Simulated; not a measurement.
## CdS (F-43m): V_Cd, q = −1

One charge state (−1) of a vacancy in CdS (F-43m), run in a cell of 24 host atoms with 1 Cd taken out.

Method: plane-wave PAW DFT, r2SCAN; relaxation and single points of a defect supercell at fixed charge in a uniform background.

## Step 1: The starting structure

The cell holds 23 atoms: 11 Cd and 12 S. Cell: a = 8.314 Å, b = 8.314 Å, c = 12.471 Å, α = 60.0°, β = 60.0°, γ = 60.0°. It derives from CdS (space group F-43m). Nearest the centre at fractional (0.500, 0.500, 0.667): S6 at 2.55 Å, S10 at 2.55 Å, S16 at 2.55 Å, S4 at 2.55 Å, Cd5 at 4.16 Å, Cd13 at 4.16 Å, Cd7 at 4.16 Å, Cd17 at 4.16 Å. The cell carries charge −1.

Coordinates:

```xyz
23
Lattice="0.0000 5.8787 5.8787 5.8787 0.0000 5.8787 8.8180 8.8180 0.0000" Properties=species:S:1:pos:R:3 pbc="T T T"
Cd    0.0000    0.0000    0.0000
S     4.4090    4.4090    4.4090
Cd    2.9393    2.9393    0.0000
S     7.3484    7.3484    4.4090
Cd    5.8787    5.8787    0.0000
S    10.2877   10.2877    4.4090
Cd    2.9393    0.0000    2.9393
S     7.3484    4.4090    7.3484
Cd    5.8787    2.9393    2.9393
S    10.2877    7.3484    7.3484
Cd    8.8180    5.8787    2.9393
S    13.2270   10.2877    7.3484
Cd    0.0000    2.9393    2.9393
S     4.4090    7.3484    7.3484
Cd    2.9393    5.8787    2.9393
S     7.3484   10.2877    7.3484
Cd    5.8787    8.8180    2.9393
S    10.2877   13.2270    7.3484
Cd    2.9393    2.9393    5.8787
S     7.3484    7.3484   10.2877
Cd    5.8787    5.8787    5.8787
S    10.2877   10.2877   10.2877
S    13.2270   13.2270   10.2877
```

Known beforehand: the electronic dielectric constant, 6.49, and the static one, 10.34, computed on the host (DFPT, PBEsol, on the r2SCAN cell), and a cell off the functional's own equilibrium shifts the ionic part.

The cell's shortest repeat is 8.3 Å.

The run is spin-polarised, with the moment locked to 1 μB.

## Step 2: Geometry, r2SCAN

Random displacements of about 0.05 Å break the site symmetry at the start, so that the relaxation can reach a distorted minimum if there is one. Forces are taken on a 2×2×2 shifted mesh. The cell holds 1 electron more than the neutral one, with a uniform background that keeps it neutral on the whole. The electron count is odd, so at least one spin is unpaired; this run locks the moment at 1 μB.

Input file qm1_M1.relax/input.yaml:

```yaml
crystal:
  lattice:
    - [0.0, 2.93934313, 2.93934313]
    - [2.93934313, 0.0, 2.93934313]
    - [2.93934313, 2.93934313, 0.0]
  atoms:
    - { symbol: Cd, position: [0.0, 0.0, 0.0] }
    - { symbol: S, position: [0.75, 0.75, 0.75] }
  supercell: [2, 2, 3]
  defects: [{ vacancy: 22 }]
total_charge: -1
basis:
  ecutwfc: 500
  xc_grid: 2
hamiltonian:
  xc: r2scan
  pseudopotentials: { kind: paw, paw: { folder: soft_1 } }
kpoints:
  mp_grid: { grid: [2, 2, 2], shift: [0.5, 0.5, 0.5] }
magnetization:
  spin_polarized: true
  initial_magnetization: 1
  spin_locking: { lock_magnetization: hard }
scf:
  occupations: { method: fixed }
  max_iter: 100
output:
  forces: true
  charged_corrections: { epsilon: 6.49, static_epsilon: 10.34 }
relax:
  f_tol: 0.02
  max_steps: 80
  random_displacement: { amplitude: 0.05, seed: 6612 }
checkpoint:
  write: "../qm1_M1.relax.run"
  compress: false
  write_wavefunctions: true
  write_every: 100000
```

Started as:

```console
$ dft run input.yaml --threads 4 --pin off --max-ram 7536MiB --backend cpu --events-out ev --progress --plain --runs-dir out
```

Numbers of over 12 decimals in the logs are rounded to 6 here.

The log of the run:

```text
[... repeated set-up lines and file paths are left out, and long positions are rounded to six places ...]
Warning: This run holds its total moment fixed (magnetization.spin_locking.lock_magnetization: hard) and mixes its density by anderson or broyden (scf.mixing.algorithm, typed or taken by auto). [...]
Engine: dft, x86_64-unknown-linux-gnu
Pseudopotentials: kind: paw
Pseudopotential: Cd, paw, valence charge 20, recommended cutoff 500 eV (meta_gga), soft_1/Cd.paw
Pseudopotential: S, paw, valence charge 6, recommended cutoff 500 eV (meta_gga), soft_1/S.paw
Functional definition: r2SCAN
  parameter k0 = 0.174
  parameter k1 = 0.065
  parameter a1 = 4.9479
  exchange = r2scan_x(k0 = k0, k1 = k1, a1 = a1)
  correlation = r2scan_c
Crystal: 23 atoms, lattice volume = 609.484 Å³
Basis set: ecut = 500 eV, 15465 PW (Γ), exchange–correlation on 128×128×192 points (8 copies of the dense FFT grid, shifted against one another)
Bands: 177, of which v1, the nominal top of the filled ones, is band 147 counted from 1 (146 counted from 0)
Symmetry: 1 space group operations
k-points: 4 of 8 (time reversal used)
Non-local potential: Cd, projectors of the file, l = 0: 3, l = 1: 2, l = 2: 2, l = 3: 1
Non-local potential: S, projectors of the file, l = 0: 2, l = 1: 2, l = 2: 1
PAW form: soft (Blöchl's): semilocal exchange-correlation on the pseudo side does not see the compensation charge
PAW frozen core: Cd, regenerated for the run's functional (the file was generated under x = pbe(κ = 0.804, μ = 0.219515), c = pbe(β = 0.066725))
PAW frozen core: S, regenerated for the run's functional (the file was generated under x = pbe(κ = 0.804, μ = 0.219515), c = pbe(β = 0.066725))
PAW one-centre angular grid: Cd, 590 points (default); XC on 160 Gauss nodes
PAW one-centre angular grid: S, 302 points (default); XC on 160 Gauss nodes
Initial density: superposition of atomic densities (chi_scale 0.1, normalization cell, long waves kept (reshape's long-wave potential 0.19 eV rms))
Starting moments: Σ|m| = 1 μB on 23 of 23 sites
Initial wavefunctions: pseudopotential atomic-orbital guess
Functional: x = r2scan, c = r2scan; τ floored in thin density (d = 2e-4 eV/Å³)
iter 1 solved again at ethr=1.19e-3 eV; its pass at ethr=3.10e-3 eV (dr2=3.49e0 eV) is discarded
SCF iter   1: F=—  HF=-101828.814384 eV  |F-HF|=—  |Δ(HF+E_count)|=         —  Δρ=1.31e-2 (↑1.31e-2 ↓1.31e-2)  dr2=3.50e0  dr2_τ=6.53e-2  dr2_m=5.92e-2  M=1.000 μB ∫|m|=1.050 μB  β_m=1.20  ethr=1.19e-3  ⟨swp⟩=1.8  Hψ=5688  notcnv=0  defer=194
preconditioner: auto → Resta (q_TF=auto, 2.415 Å⁻¹)  ε∞=4.3  [insulator: Δε(μ)=0.099 eV  Ē_g=11.917 eV  n_scr=148 (ndim 8)  ℏωp=21.5 eV  f_vac=0.096  ε∞_Penn≈4.3]
spin=Collinear: Resta preconditioning applied to the charge; magnetization (m = ρ↑ − ρ↓) channel mixes plain (no charge-response kernel on spin).
SCF iter   2: F=—  HF=-101829.163922 eV  |F-HF|=—  |Δ(HF+E_count)|=   3.50e-1  Δρ=9.69e-3 (↑9.59e-3 ↓9.69e-3)  dr2=1.95e0  dr2_τ=2.28e-2  dr2_m=2.99e-3  M=1.000 μB ∫|m|=1.145 μB  β_m=1.20  ethr=1.19e-3  ⟨swp⟩=2.0  Hψ=1254  notcnv=0  defer=227  κ⁻¹=1.0e0(r=1)
SCF iter   3: F=—  HF=-101829.298309 eV  |F-HF|=—  |Δ(HF+E_count)|=   1.34e-1  Δρ=4.10e-3 (↑4.10e-3 ↓4.08e-3)  dr2=3.27e-1  dr2_τ=3.83e-3  dr2_m=4.44e-3  M=1.000 μB ∫|m|=1.188 μB  β_m=1.20  ethr=6.64e-4  ⟨swp⟩=2.5  Hψ=2224  notcnv=0  defer=225  κ⁻¹=1.3e-1(r=2)
SCF iter   4: F=—  HF=-101829.369736 eV  |F-HF|=—  |Δ(HF+E_count)|=   7.14e-2  Δρ=3.75e-3 (↑1.83e-3 ↓3.75e-3)  dr2=3.08e-1  dr2_τ=1.63e-3  dr2_m=1.51e-2  M=1.000 μB ∫|m|=1.166 μB  β_m=1.20  ethr=1.11e-4  ⟨swp⟩=2.8  Hψ=2148  notcnv=0  defer=228  κ⁻¹=6.0e-2(r=3)
SCF iter   5: F=—  HF=-101829.370672 eV  |F-HF|=—  |Δ(HF+E_count)|=   9.36e-4  Δρ=3.53e-3 (↑1.79e-3 ↓3.53e-3)  dr2=2.87e-1  dr2_τ=1.38e-3  dr2_m=1.22e-2  M=1.000 μB ∫|m|=1.163 μB  β_m=1.20  ethr=1.05e-4  ⟨swp⟩=1.0  Hψ=1226  notcnv=0  defer=224  κ⁻¹=4.1e-4(r=4)
SCF iter   6: F=—  HF=-101829.373284 eV  |F-HF|=—  |Δ(HF+E_count)|=   2.61e-3  Δρ=1.71e-3 (↑1.13e-3 ↓1.71e-3)  dr2=5.68e-2  dr2_τ=4.85e-4  dr2_m=3.39e-3  M=1.000 μB ∫|m|=1.160 μB  β_m=1.20  ethr=9.81e-5  ⟨swp⟩=2.2  Hψ=1998  notcnv=0  defer=228  κ⁻¹=1.3e-4(r=5)
SCF iter   7: F=—  HF=-101829.378304 eV  |F-HF|=—  |Δ(HF+E_count)|=   5.02e-3  Δρ=1.20e-3 (↑8.29e-4 ↓1.20e-3)  dr2=3.46e-2  dr2_τ=1.62e-4  dr2_m=7.99e-4  M=1.000 μB ∫|m|=1.148 μB  β_m=1.20  ethr=1.94e-5  ⟨swp⟩=2.0  Hψ=2158  notcnv=0  defer=228  κ⁻¹=1.2e-4(r=6)
SCF iter   8: F=—  HF=-101829.378277 eV  |F-HF|=—  |Δ(HF+E_count)|=   2.69e-5  Δρ=8.58e-4 (↑6.08e-4 ↓8.58e-4)  dr2=1.59e-2  dr2_τ=1.17e-4  dr2_m=7.31e-4  M=1.000 μB ∫|m|=1.147 μB  β_m=1.20  ethr=1.18e-5  ⟨swp⟩=2.5  Hψ=1999  notcnv=0  defer=228  κ⁻¹=1.2e-4(r=7)
SCF iter   9: F=—  HF=-101829.380574 eV  |F-HF|=—  |Δ(HF+E_count)|=   2.30e-3  Δρ=9.48e-4 (↑2.78e-4 ↓9.48e-4)  dr2=1.59e-2  dr2_τ=1.26e-4  dr2_m=1.28e-3  M=1.000 μB ∫|m|=1.146 μB  β_m=1.20  ethr=5.43e-6  ⟨swp⟩=2.0  Hψ=2015  notcnv=0  defer=228  κ⁻¹=1.2e-4(r=8)
SCF iter  10: F=—  HF=-101829.380646 eV  |F-HF|=—  |Δ(HF+E_count)|=   7.22e-5  Δρ=6.08e-4 (↑2.02e-4 ↓6.08e-4)  dr2=6.40e-3  dr2_τ=4.62e-5  dr2_m=4.90e-4  M=1.000 μB ∫|m|=1.145 μB  β_m=1.20  ethr=5.42e-6  ⟨swp⟩=2.2  Hψ=1992  notcnv=0  defer=228  κ⁻¹=8.4e-5(r=8)
SCF iter  11: F=—  HF=-101829.380730 eV  |F-HF|=—  |Δ(HF+E_count)|=   8.40e-5  Δρ=4.28e-4 (↑1.74e-4 ↓4.28e-4)  dr2=3.57e-3  dr2_τ=2.51e-5  dr2_m=2.17e-4  M=1.000 μB ∫|m|=1.145 μB  β_m=1.20  ethr=2.18e-6  ⟨swp⟩=2.0  Hψ=1758  notcnv=0  defer=219  κ⁻¹=1.6e-4(r=8)
SCF iter  12: F=—  HF=-101829.380807 eV  |F-HF|=—  |Δ(HF+E_count)|=   7.68e-5  Δρ=2.53e-4 (↑1.18e-4 ↓2.53e-4)  dr2=1.17e-3  dr2_τ=9.73e-6  dr2_m=8.50e-5  M=1.000 μB ∫|m|=1.145 μB  β_m=1.20  ethr=1.22e-6  ⟨swp⟩=2.0  Hψ=1995  notcnv=0  defer=227  κ⁻¹=4.3e-5(r=8)
SCF iter  13: F=—  HF=-101829.380897 eV  |F-HF|=—  |Δ(HF+E_count)|=   9.02e-5  Δρ=1.50e-4 (↑7.92e-5 ↓1.50e-4)  dr2=4.37e-4  dr2_τ=3.72e-6  dr2_m=2.57e-5  M=1.000 μB ∫|m|=1.145 μB  β_m=1.20  ethr=4.00e-7  ⟨swp⟩=2.0  Hψ=2110  notcnv=0  defer=227  κ⁻¹=1.8e-5(r=8)
SCF iter  14: F=—  HF=-101829.380934 eV  |F-HF|=—  |Δ(HF+E_count)|=   3.70e-5  Δρ=5.66e-5 (↑4.27e-5 ↓5.66e-5)  dr2=6.97e-5  dr2_τ=5.88e-7  dr2_m=2.65e-6  M=1.000 μB ∫|m|=1.146 μB  β_m=1.20  ethr=1.49e-7  ⟨swp⟩=2.0  Hψ=1982  notcnv=0  defer=228  κ⁻¹=1.3e-4(r=8)
SCF iter  15: F=—  HF=-101829.380954 eV  |F-HF|=—  |Δ(HF+E_count)|=   2.01e-5  Δρ=3.95e-5 (↑2.20e-5 ↓3.95e-5)  dr2=2.80e-5  dr2_τ=2.52e-7  dr2_m=2.40e-6  M=1.000 μB ∫|m|=1.146 μB  β_m=1.20  ethr=2.38e-8  ⟨swp⟩=2.0  Hψ=2049  notcnv=0  defer=228  κ⁻¹=9.0e-5(r=8)
[...]
SCF iter  13: F=—  HF=-101829.682881 eV  |F-HF|=—  |Δ(HF+E_count)|=   1.59e-8  Δρ=1.21e-6 (↑8.50e-7 ↓1.21e-6)  dr2=3.01e-8  dr2_τ=2.42e-10  dr2_m=1.50e-9  M=1.000 μB ∫|m|=1.140 μB  β_m=1.20  ethr=2.72e-11  ⟨swp⟩=3.0  Hψ=3419  notcnv=0  κ⁻¹=5.0e-5(r=8)
SCF iter  14: F=—  HF=-101829.682881 eV  |F-HF|=—  |Δ(HF+E_count)|=   7.74e-9  Δρ=6.02e-7 (↑4.89e-7 ↓6.02e-7)  dr2=6.23e-9  dr2_τ=6.85e-11  dr2_m=5.23e-10  M=1.000 μB ∫|m|=1.140 μB  β_m=1.20  ethr=1.03e-11  ⟨swp⟩=3.1  Hψ=3409  notcnv=0  κ⁻¹=2.6e-4(r=8)
SCF iter  15: F=-101829.682881 eV  HF=-101829.682881 eV  |F-HF|=2.36e-9  |Δ(HF+E_count)|=   1.94e-8  Δρ=5.26e-7 (↑3.93e-7 ↓5.26e-7)  dr2=3.90e-9  dr2_τ=4.03e-11  dr2_m=1.70e-10  M=1.000 μB ∫|m|=1.140 μB  ethr=2.13e-12  ⟨swp⟩=3.0  Hψ=3368  notcnv=0
SCF 4 converged in 15 iterations: F = -101829.682881 eV  dr2 = 3.90e-9
relax step   4: F+E_penalty+E_count = -101829.68288062 eV  Δ(F+E_penalty+E_count) = -1.746e-3 eV  max|allowed force component| = 1.105e-2 eV/Å  Δτ_max = 0.0119 Å  (15 SCF iters, accepted)
NSCF: frozen V_eff on 4 k-points
the band table was solved once a step of the walk had ended and its energy, with any forces and stress, was formed, with the checks that follow a solve (6750 applications of the Hamiltonian). They found nothing against the state; [...]
iter 1 solved again at ethr=1.33e-12 eV; its pass at ethr=3.10e-3 eV (dr2=3.88e-9 eV) is discarded
SCF iter   1: F=—  HF=-101829.682881 eV  |F-HF|=—  |Δ(HF+E_count)|=         —  Δρ=5.27e-7 (↑3.93e-7 ↓5.27e-7)  dr2=3.90e-9  dr2_τ=4.03e-11  dr2_m=1.71e-10  M=1.000 μB ∫|m|=1.140 μB  β_m=1.20  ethr=1.33e-12  ⟨swp⟩=2.0  Hψ=4700  notcnv=0
SCF iter   2: F=-101829.682881 eV  HF=-101829.682881 eV  |F-HF|=1.08e-9  |Δ(HF+E_count)|=  9.46e-10  Δρ=3.77e-7 (↑3.10e-7 ↓3.77e-7)  dr2=3.00e-9  dr2_τ=1.57e-11  dr2_m=3.61e-11  M=1.000 μB ∫|m|=1.140 μB  ethr=1.33e-12  ⟨swp⟩=3.0  Hψ=2288  notcnv=0
SCF 5 converged in 2 iterations: F = -101829.682881 eV  dr2 = 3.00e-9
NSCF: frozen V_eff on 4 k-points
the band table was solved once a step of the walk had ended and its energy, with any forces and stress, was formed, with the checks that follow a solve (4845 applications of the Hamiltonian). They found nothing against the state; [...]
SCF converged after 2 iterations
Stability not checked: this state was not tested for a lower state beside it, because the mixer in use, unlike msr1, does not test its closes by its own steps (another_mixer; see scf.mixing.algorithm and scf.lower_state_search)
Magnetization: 1.0000 μB (147.0000 up, 146.0000 down)
Absolute magnetization: 1.1409 μB (∫|ρ↑−ρ↓|, with the PAW one-centre terms)
Spin contamination: 0.0044 ħ² per cell (⟨S²⟩ above its minimum at these occupations)
Per-site moments (μB) at R_I (Å): [(0.000391393, 1.050411), (0.036465, 1.058956), (0.000753675, 1.051419), [... 20 left out ...]
Free energy (F): -101829.682881 eV
Harris-Foulkes:  -101829.682881 eV  (|F-HF|=1.08e-9)
Internal energy: -101829.682881 eV  (E = F + TS)
E sigma→0 (E₀):  -101829.682881 eV
Fermi energy:    5.680059 (↑ 5.590146, ↓ 5.680059) eV
--- Per-component energies (eV) ---
  E_band       = -6147.403945
  E_kinetic    = 6110.526373
  E_local      = -47208.008434  (includes V_loc(G=0)·N_el)
  E_nonlocal   = 1749.475358
  E_hartree    = 21468.016863
  E_xc         = -2644.276079
  E_vxc        = -3455.604430  (∫ρ·V_xc dr)
  E_paw        = -52745.312260  (= ΣΔE_a)
  E_vpaw       = -6495.136482  (= ΣTr[D̂ρ^β])
  E_aug_tail   = 0.000156  (compensation charges beyond the density's cutoff)
  E_vtau       = 215.310385  (kinetic-family band-sum trace: ∫τ·v_τ [+ j·A + Jᵃ·Aᵃ] dr)
  E_ewald      = -28552.575245
  E_core_change = -7.529613  (= ΣΔE_core)
  E_smearing   = -0.000000  (= −TS)
  E_closure    = 0.000000  (closes the sum)
  E_deformation_potential = -11.823036  (in the stress; not in F)
  Σ components = -101829.682881   (vs F -101829.682881, Δ=0.00e0)
--- Forces (eV/Å), atoms counted from 1 ---
  atom   1  Cd     0.00447018     0.00703805    -0.00819433
  atom   2  S      0.00717931     0.00455181    -0.00735451
  atom   3  Cd    -0.00428650    -0.00520498     0.00452156
  atom   4  S     -0.00554836    -0.00145448    -0.00109065
  atom   5  Cd     0.00587429    -0.00284346     0.00348932
  atom   6  S     -0.00147950    -0.00615855    -0.00454695
  atom   7  Cd    -0.00267430    -0.00093669     0.00669645
  atom   8  S      0.00254584    -0.00437958    -0.00027424
  atom   9  Cd    -0.00379845     0.00586955    -0.00034922
  atom  10  S     -0.00346917    -0.00190687     0.00125957
  atom  11  Cd     0.00408833    -0.00368334     0.00482543
  atom  12  S      0.00163005     0.00018622    -0.00089073
  atom  13  Cd     0.00469334     0.00504733    -0.00243493
  atom  14  S     -0.00168288     0.00522912    -0.00047672
  atom  15  Cd     0.00533549     0.00018722    -0.00521045
  atom  16  S     -0.00771100     0.00029926    -0.00179640
  atom  17  Cd     0.00117318    -0.00472996    -0.00578567
  atom  18  S      0.00098283     0.00434449     0.00313946
  atom  19  Cd    -0.00290291    -0.00358807     0.00988189
  atom  20  S     -0.00463677    -0.00515511     0.01098925
  atom  21  Cd    -0.00378930     0.00045285    -0.00651928
  atom  22  S      0.00626473     0.00453425     0.00048287
  atom  23  S     -0.00156984     0.00244123    -0.00186520
  max |Σ_I F_I| component: 1.50e-3 eV/Å
--- Charged-cell corrections in eV (Makov–Payne, q = -1.000 e, ε = 10.340) ---
  F (periodic)     = -101829.682881  (uncorrected; the corrections below are reported, never added to it)
  E_corr1          = +0.228901  (monopole, q²α_M/2εL)
  F Makov-Payne    = -101829.453979  (F + E_corr1; no measured alignment; for a localised charge, not one spread in a band: unchecked)
  no potential alignment in this run, which stands beside a crystal: run the host's input off dft write-host-input, and read the two finished runs by dft place-levels (neither reads a slab, a wire or a sheet, whose cell leaves a vacuum)
--- Band table (eV; the first three rows and the last of 8) ---
  k-point 0 ↑: bands = ["-98.5985", "-98.5493", "-98.5311", "-98.5290", [... 169 left out ...] "13.1294", "13.2483", "13.3251", "13.3598"]
  k-point 1 ↑: bands = ["-98.5986", "-98.5493", "-98.5311", "-98.5290", [... 169 left out ...] "13.1207", "13.1882", "13.2389", "13.3486"]
  [... further k-points left out ...]
--- Relaxed structure (4 steps of the walk, 4 accepted, 0 SCFs on fresh bases) ---
  F+E_penalty+E_count = -101829.68288062 eV   max|allowed force component| = 1.105e-2 eV/Å
  atoms:
    - { symbol: Cd, position: [-0.000278, 0.001663, -0.001963] }
    - { symbol: S, position: [0.375331, 0.378244, 0.248395] }
    - { symbol: Cd, position: [-0.001164, 0.000478, 0.335352] }
    - { symbol: S, position: [0.374603, 0.376581, 0.585447] }
    - { symbol: Cd, position: [0.002432, 0.003323, 0.665336] }
    - { symbol: S, position: [0.378818, 0.381673, 0.905294] }
    - { symbol: Cd, position: [0.011928, 0.495523, -0.002692] }
    - { symbol: S, position: [0.375400, 0.876824, 0.249759] }
    - { symbol: Cd, position: [-0.002906, 0.496618, 0.340748] }
    - { symbol: S, position: [0.374255, 0.871820, 0.586088] }
    - { symbol: Cd, position: [0.003451, 0.494134, 0.664875] }
    - { symbol: S, position: [0.375216, 0.874782, 0.917345] }
    - { symbol: Cd, position: [0.493926, 0.014912, -0.003555] }
    - { symbol: S, position: [0.873963, 0.377085, 0.250304] }
    - { symbol: Cd, position: [0.494887, 0.000254, 0.339994] }
    - { symbol: S, position: [0.868309, 0.375430, 0.586733] }
    - { symbol: Cd, position: [0.494613, 0.005339, 0.664460] }
    - { symbol: S, position: [0.872146, 0.377049, 0.917702] }
    - { symbol: Cd, position: [0.494137, 0.496783, -0.004012] }
    - { symbol: S, position: [0.873896, 0.875681, 0.250447] }
    - { symbol: Cd, position: [0.496117, 0.499199, 0.339260] }
    - { symbol: S, position: [0.873541, 0.873734, 0.585677] }
    - { symbol: S, position: [0.872313, 0.874191, 0.917893] }
```

Wall time 3.5 min (4 threads of AMD EPYC 9B14 (Zen 4), shared host); peak memory 3.7 GiB.

Relaxation path:

```
step  energy less that of the first step (eV)  largest force component (eV/Å)
   1                                   0.0000                          0.7139
   2                                  -0.2798                          0.1372
   3                                  -0.3002                          0.0301
   4                                  -0.3019                          0.0111
```

The atoms that moved most (Å, from the sites as typed, ahead of the random displacement, the mean shift of all atoms taken out):

```
atom      dx      dy      dz  length
  S6  -0.069  -0.074   0.063   0.119
Cd19  -0.062  -0.066  -0.052   0.104
Cd13   0.049  -0.063   0.053   0.095
 Cd7  -0.058   0.051   0.045   0.089
 Cd9   0.038   0.053  -0.036   0.074
Cd15   0.053   0.033  -0.028   0.068
Cd11  -0.058   0.009  -0.013   0.060
Cd21   0.040   0.034  -0.027   0.059
```

Final coordinates:

```xyz
23
Lattice="0.0000 5.8787 5.8787 5.8787 0.0000 5.8787 8.8180 8.8180 0.0000" Properties=species:S:1:pos:R:3 pbc="T T T"
Cd   -0.0075   -0.0189    0.0081
S     4.4139    4.3968    4.4300
Cd    2.9600    2.9503   -0.0040
S     7.3763    7.3647    4.4160
Cd    5.8865    5.8813    0.0338
S    10.2266   10.2099    4.4707
Cd    2.8893    0.0464    2.9831
S     7.3570    4.4092    7.3614
Cd    5.9242    2.9876    2.9024
S    10.2933    7.3683    7.3253
Cd    8.7677    5.8832    2.9251
S    13.2317   10.2950    7.3483
Cd    0.0563    2.8723    2.9913
S     4.4240    7.3449    7.3545
Cd    2.9996    5.9074    2.9108
S     7.3809   10.2783    7.3116
Cd    5.8906    8.7669    2.9391
S    10.3089   13.2194    7.3436
Cd    2.8851    2.8695    5.8253
S     7.3563    7.3458   10.2852
Cd    5.9262    5.9081    5.8512
S    10.3009   10.2998   10.2717
S    13.2331   13.2221   10.2671
```

The largest force component ends at 0.0111 eV/Å, within the tolerance of 0.02 eV/Å. The energy fell by 0.30 eV, counted from the randomly displaced start.

Neighbours of the ideal centre at the end:

```
atom  distance (Å)
  S6         2.430
 S16         2.500
  S4         2.516
 S10         2.524
Cd19         4.069
Cd13         4.073
 Cd7         4.091
 Cd9         4.099
Cd21         4.103
Cd15         4.117
Cd17         4.149
Cd11         4.150
 Cd5         4.153
```

(Part 1 of 2 ends here.)

[Logs are printed without paths, hosts, clocks, repeated set-up lines and the standing remarks that a program may print on its own settings, such as how far it seeks lower states.]

[Hosts, paths, dates, database ids (printed as entryN), source tags and the programs' standing remarks are cut or masked in the printed files.]

[A defect's name tells the site on which it was built; relaxed atoms can leave that site.]

[For some hosts the program warned that the k-mesh of the response run may be too coarse for force constants and the static dielectric constant; such warnings are not shown here.]
